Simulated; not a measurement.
# C_O (−2) in a 72-atom cell of ZnO (P6_3mc), part 2 of 2

One charge state (−2) of a substitutional impurity in ZnO (P6_3mc), run in a cell of 72 host atoms with 1 O taken out and 1 C put in.

Plane-wave PAW DFT, PBE; relaxation and single points of a defect supercell at fixed charge in a uniform background.

So far: The structure; Geometry, PBE.

### Step 3. Levels and charges at this geometry

Level of this step: plane-wave PAW DFT, PBE; single point of a charged defect supercell on the structure relaxed with PBE; PAW set soft_1.

The relaxed structure is kept and the sampling changed to a 2×2×2 shifted mesh. This run also reports how far each state near the gap is spread.

The sampling is now a 2×2×2 shifted mesh.

The input, qm2.point/input.yaml:

```yaml
crystal:
  checkpoint: "../qm2.relax_smeared.run"
  host: checkpoint
total_charge: -2
basis:
  ecutwfc: 420
  xc_grid: 2
hamiltonian:
  xc: pbe
  pseudopotentials: { kind: paw, paw: { folder: soft_1 } }
kpoints:
  mp_grid: { grid: [2, 2, 2], shift: [0.5, 0.5, 0.5] }
scf:
  occupations: { method: fermi_dirac, width: 0.01 }
  max_iter: 60
output:
  forces: true
  eigenvalues: true
  charged_corrections:
    epsilon: [5.21, 5.21, 5.27]
    static_epsilon: [10.46, 10.46, 11.47]
    defect_position: [0.555556, 0.444444, 0.440271]
  eigenstates: { localisation: true }
  populations: true
  band_densities: [{ bands: [v1, v1] }, { bands: [c1, c1] }]
  write_density: true
  write_potential: true
  volumetric_format: npy
  elf: true
checkpoint:
  read: "../qm2.relax_smeared.run"
  write: "../qm2.point.run"
  compress: false
  write_wavefunctions: false
  write_every: 100000
```

Launch:

```bash
$ dft run input.yaml --threads 4 --pin off --max-ram 7536MiB --backend cpu --events-out ev --progress --plain --runs-dir out
```

Numbers of over 12 decimals in the logs are rounded to 6 here.

The program printed:

```text
[...]
crystal.checkpoint: the structure is that of <dir>, a `relax` run, at its step 6: its result, under pbe at a charge of -2 e; 72 atoms read, 0 with a starting moment; crystal.structure_sha256 for this input is
[...]
Crystal: 72 atoms, lattice volume = 887.815 Å³
Basis set: ecut = 420 eV, 17399 PW (Γ), exchange–correlation on 144×144×144 points (8 copies of the dense FFT grid, shifted against one another)
Bands: 396, of which v1, the nominal top of the filled ones, is band 324 counted from 1 (323 counted from 0)
Symmetry: 1 space group operations
[...]
k-points: 4 of 8 (time reversal used)
[...]
Stability of the state it starts from, as read at its close in the unpolarized treatment: not read negative (Ritz values of 1 − χ₀K, real part plus size of imaginary part, from 1.1 to 1.3, by its mixing steps under no symmetry)
[...]
iter 1 solved again at ethr=4.56e-4 eV; its pass at ethr=3.10e-3 eV (dr2=2.95e0 eV) is discarded
[...]
SCF iter  12: F=-139589.733826 eV  HF=-139589.733826 eV  |F-HF|=7.51e-9  |Δ(HF+E_count)|=   1.13e-7  Δρ=1.98e-6  dr2=3.88e-8  ethr=1.54e-11  ⟨swp⟩=14.0  Hψ=14341  notcnv=0
SCF 1 converged in 12 iterations: F = -139589.733826 eV  dr2 = 3.88e-8
[...]
SCF converged after 12 iterations
Free energy (F): -139589.733826 eV
[...]
Internal energy: -139589.733824 eV  (E = F + TS)
E sigma→0 (E₀):  -139589.733825 eV
Entropy (-TS):   -0.000002 eV (-0.000 meV/atom)
Fermi energy:    8.354304 eV
[...]
--- Forces (eV/Å), atoms counted from 1 ---
  atom   1  Zn     0.09826409     0.09519547     0.30498979
  atom   2  Zn     0.02836477     0.01554214     0.05362477
  [... 1 atom left out ...]
  atom   4  O     -0.30591231    -0.36355309    -0.04583890
  [... 23 atoms left out ...]
  atom  28  O      0.27907369    -0.31386930    -0.04280261
  [... 1 atom left out ...]
  atom  30  Zn    -0.04194982     0.73785555    -0.48601254
  [... 2 atoms left out ...]
  atom  33  Zn    -0.01155465     0.00180321     0.41000188
  [... 2 atoms left out ...]
  atom  36  C      0.06908863    -0.04907449     0.51462782
  atom  37  Zn     0.00984888    -0.00529215    -0.33983765
  atom  38  Zn     0.59320243    -0.32978901    -0.41176354
  [... 5 atoms left out ...]
  atom  44  O     -0.14218458     0.37327175    -0.04798291
  [... 17 atoms left out ...]
  atom  62  Zn    -0.66151905    -0.32147068    -0.46712428
  [... 5 atoms left out ...]
  atom  68  O      0.16423855     0.44218930    -0.04962840
  [... 4 atoms left out ...]
  max |Σ_I F_I| component: 1.45e-5 eV/Å
[...]
F Makov-Payne    = n/a  (the rows are of the electrons' constant alone; dft place-levels tells what screens the charge)
[...]
--- Band table (eV) ---
[...]
[... further k-points left out ...]
--- Löwdin populations: 72 sites ---
  site symbol       q [e]
     0     Zn     10.5790
     1     Zn     10.5773
  [... 1 atom left out ...]
     3      O      7.2821
  [... 23 atoms left out ...]
    27      O      7.2772
  [... 1 atom left out ...]
    29     Zn     10.6326
  [... 2 atoms left out ...]
    32     Zn     10.6368
  [... 2 atoms left out ...]
    35      C      5.8637
    36     Zn     10.5831
    37     Zn     10.6291
  [... 5 atoms left out ...]
    43      O      7.2772
  [... 17 atoms left out ...]
    61     Zn     10.6326
  [... 5 atoms left out ...]
    67      O      7.2821
  [... 4 atoms left out ...]
  spilling = 0.009610 (of n_electrons = 648.000000)
--- Band densities, each state counted as filled ---
  window                                       electrons  max residual (eV)  cut levels
  bands: [v1, v1]                               2.000000             2.7e-9           0
  bands: [c1, c1]                               2.000000             4.4e-5           0
```

Run time: 2.6 min. Hardware: 4 threads of Arm Neoverse V2, shared host; peak memory 4.8 GiB.

Under PBE at a 2×2×2 shifted mesh the largest force component on this structure is 0.74 eV/Å, so it isn't at rest in these settings.

States next to the filling edge at the first k-point, on the run's own zero (eigenstates.tsv). The participation number counts the atoms that a state is spread over, of 72; bands count from 0.

| spin | band | energy (eV) | occupation | participation | largest share on | share |
| --- | --- | --- | --- | --- | --- | --- |
| both | 318 | 6.253 | 2.00 | 48.4 | O12 | 0.05 |
| both | 319 | 6.348 | 2.00 | 51.3 | O68 | 0.05 |
| both | 320 | 6.410 | 2.00 | 40.5 | O68 | 0.06 |
| both | 321 | 7.893 | 2.00 | 6.4 | C36 | 0.35 |
| both | 322 | 7.944 | 2.00 | 6.1 | C36 | 0.37 |
| both | 323 | 8.090 | 2.00 | 5.5 | C36 | 0.38 |
| both | 324 | 8.941 | 0.00 | 57.5 | C36 | 0.07 |
| both | 325 | 9.639 | 0.00 | 57.2 | Zn10 | 0.03 |
| both | 326 | 9.779 | 0.00 | 54.7 | O40 | 0.03 |
| both | 327 | 9.994 | 0.00 | 66.3 | C36 | 0.03 |
| both | 328 | 10.499 | 0.00 | 56.2 | O47 | 0.03 |

Under PBE at the first k-point of a 2×2×2 shifted mesh, the highest filled state is spread over 6 of 72 atoms, and the lowest empty one, 0.85 eV above it, is spread over 57 of 72 atoms.

Valence electrons by atom (Löwdin), nearest atoms first, with the excess over far atoms of the same element, which can also hold differences between inequivalent host sites (the log counts sites from 0):

| atom | distance from the centre (Å) | electrons | excess |
| --- | --- | --- | --- |
| C36 | 0.03 | 5.864 | - |
| Zn38 | 1.97 | 10.629 | 0.052 |
| Zn62 | 1.97 | 10.633 | 0.056 |
| Zn30 | 1.97 | 10.633 | 0.056 |
| Zn33 | 1.98 | 10.637 | 0.060 |
| Zn37 | 3.21 | 10.583 | 0.006 |
| O44 | 3.29 | 7.277 | -0.007 |
| O28 | 3.29 | 7.277 | -0.007 |

Smooth density of the highest filled band in the ac plane at fractional y = 0.444, through the centre, with atoms of Zn and O and C within 0.45 Å of it.

Ten steps, logarithmic in the rise over the least value, from '0' (0.00 Å⁻³) to '9' (0.29 Å⁻³), each cell a mean:
```
0000001000000000000000000100
0000001000000000000000001100
0000000000000000000000000000
0000000000000000000000000000
0000000000000000000000000000
0000001000000000000000001100
0000000000000000000000000000
0000000000000000000000000000
0000000000000000000000000000
0000000000111100011110000000
0000000001233320133332000000
1111111201345553465543112011
1112355631346788887543156543
2112466740346899997642157653
1111222310245675676431023122
0000000000123431133321000000
0000000000011124411100000000
0000001000000048720000000000
0000000000000046620000000000
0000000000000010100000000000
0000000000000000000000000000
0000000000000000000000000000
0000000000000000000000000000
0000000000000000000000000000
```
Columns run along a (9.8 Å), rows up along c (10.6 Å). Atoms in or near the plane, at fractional coordinates: Zn at (0.23, 0.25), O at (0.22, 0.44), Zn at (0.22, 0.75), O at (0.22, 0.94), Zn at (0.56, 0.25), C at (0.56, 0.44), Zn at (0.56, 0.74), O at (0.56, 0.93), Zn at (0.89, 0.25), O at (0.89, 0.44), Zn at (0.89, 0.75), O at (0.89, 0.94).

Smooth density of the lowest empty band in the ac plane at fractional y = 0.444, through the centre, with atoms of Zn and O and C within 0.45 Å of it.

Ten steps, logarithmic in the rise over the least value, from '0' (0.000 Å⁻³) to '9' (0.090 Å⁻³), each cell a mean:
```
1221266511221146530222125651
1220377521221157740122136761
1221134311221035420121113430
2222110011211111111122110011
2222211122111211112111221112
1112234211011213211101113422
1011122110001113211100112211
0001122210011111111110112221
1011122211000112211001112221
1111111111111222221111111111
1111101111233444443221111001
0110122211344677765421012211
0001466630245799986431157663
1002577740246799997530157774
0000244420135689876420024432
0000100110123566654310011000
1111211111112345533111111111
1111224211101259842111213311
1011123211111147621111112211
0001122210011134321110112221
1001122210001123221000112221
2222211111111122211111111111
2332110111222111111222110012
2332012101222101101222101211
```
Columns run along a (9.8 Å), rows up along c (10.6 Å). Atoms in or near the plane, at fractional coordinates: Zn at (0.23, 0.25), O at (0.22, 0.44), Zn at (0.22, 0.75), O at (0.22, 0.94), Zn at (0.56, 0.25), C at (0.56, 0.44), Zn at (0.56, 0.74), O at (0.56, 0.93), Zn at (0.89, 0.25), O at (0.89, 0.44), Zn at (0.89, 0.75), O at (0.89, 0.94).

Valence density in the ac plane at fractional y = 0.444, through the centre, with atoms of Zn and O and C within 0.45 Å of it. It is the smooth field of the valence electrons, not physical close to the nuclei.

Values in e/Å³, 13 rows by 16 columns, each cell a mean:
```
 0  0  1  5  3  0  0  1  4  4  1  0  0  2  6  1
 0  0  0  2  1  0  0  0  2  2  0  0  0  1  2  1
 0  0  1  7  2  0  0  0  3  4  0  0  0  2  8  1
 0  0  1 13  4  0  0  0 10 12  1  0  0  3 14  1
 0  0  0  0  0  0  0  0  0  0  0  0  0  0  0  0
 0  0  0  0  0  0  0  0  0  0  0  0  0  0  0  0
 0  0  1  3  1  0  0  0  1  1  0  0  0  1  3  1
 0  0  1  5  2  0  0  0  1  1  0  0  0  2  5  1
 0  0  0  1  1  0  0  0  1  1  0  0  0  0  1  0
 0  0  1 17  7  0  0  0 11 14  1  0  0  5 19  1
 0  0  0  2  1  0  0  0  1  1  0  0  0  1  2  0
 0  0  0  0  0  0  0  0  0  0  0  0  0  0  0  0
 0  0  0  1  0  0  0  0  0  0  0  0  0  0  1  0
```
Columns run along a (9.8 Å), rows up along c (10.6 Å). Atoms in or near the plane, at fractional coordinates: Zn at (0.23, 0.25), O at (0.22, 0.44), Zn at (0.22, 0.75), O at (0.22, 0.94), Zn at (0.56, 0.25), C at (0.56, 0.44), Zn at (0.56, 0.74), O at (0.56, 0.93), Zn at (0.89, 0.25), O at (0.89, 0.44), Zn at (0.89, 0.75), O at (0.89, 0.94).

From the caveats of place-levels on the PBE run of this state at a 2×2×2 shifted mesh, each cut to its opening words:

- charge −2: it parts from the run at its places by a charge that spreads by about 1.8 Å along one vector (1.5 Å or more is wide), by its potential at epsilon [5.21, 5.21, [...]
- charge −2: its alignment with the host at atomic sites is doubtful: the mean over the far sites moves by +0.0702 eV from their farther parts to their nearer, more than [...]
- charge −2: the host's ions (past the first shell or, of a walk that freed a part, those that it held) aren't shown at rest: they stand up to 0.081 Å off their sites, 0.65 [...]
- charge −2: its displacements don't fall off away from the defect: farther atoms stand 0.015 Å off the host's places

### Step 4. What came out

```yaml
charge: −2
total_moment: none, the run has no spin polarisation
energy_gained_in_the_first_finished_relaxation_of_this_state_as_set_up: 0.42 eV, from the randomly displaced start
largest_displacement_from_the_ideal_sites: 0.08 Å
neighbours_of_c36: Zn 1.94, Zn 1.98, Zn 1.98, Zn 1.98, Zn 3.24, O 3.29, O 3.29, O 3.29, O 3.29, O 3.29, O 3.30, O 3.30, O 3.31, O 3.31 Å
move_of_c36_off_its_site: 0.03 Å
highest_filled_state_at_the_first_k_point: spread over 6 of 72 atoms
lowest_empty_state_at_the_first_k_point: 0.85 eV above it, spread over 57 of 72 atoms
```

At charge −2 the cell relaxes by 0.42 eV from its start (a figure that depends in part on that start) in its first finished relaxation; after the last one (PBE) atoms stand up to 0.08 Å from the ideal sites; at the first k-point the highest filled state is spread over 6 of 72 atoms and the lowest empty one lies 0.85 eV above it. place-levels (PBE) holds charge −2 at 0 μB (lowest) and 2 μB (0.65 eV over the lowest). The energy fell by 0.423 eV from the randomly displaced start; against the sites as typed, O59 ends farthest off, by 0.08 Å, once the mean shift is taken out. Against a neutral run at the same places, place-levels reads the difference in charge as wide (1.84 Å where it is widest against the cell, wide from 1.48 Å); the carrier so read can be that of either run. Limits: PBE makes the gap too small and tends to spread out bound carriers; force components of up to 0.74 eV/Å remain in a run at the final settings.

[Logs are printed without paths, hosts, clocks, repeated set-up lines and the standing remarks that a program may print on its own settings, such as how far it seeks lower states.]

[Hosts, paths, dates, database ids (printed as entryN), source tags and the programs' standing remarks are cut or masked in the printed files.]

[A defect's name tells the site on which it was built; relaxed atoms can leave that site.]

[For some hosts the program warned that the k-mesh of the response run may be too coarse for force constants and the static dielectric constant; such warnings are not shown here.]
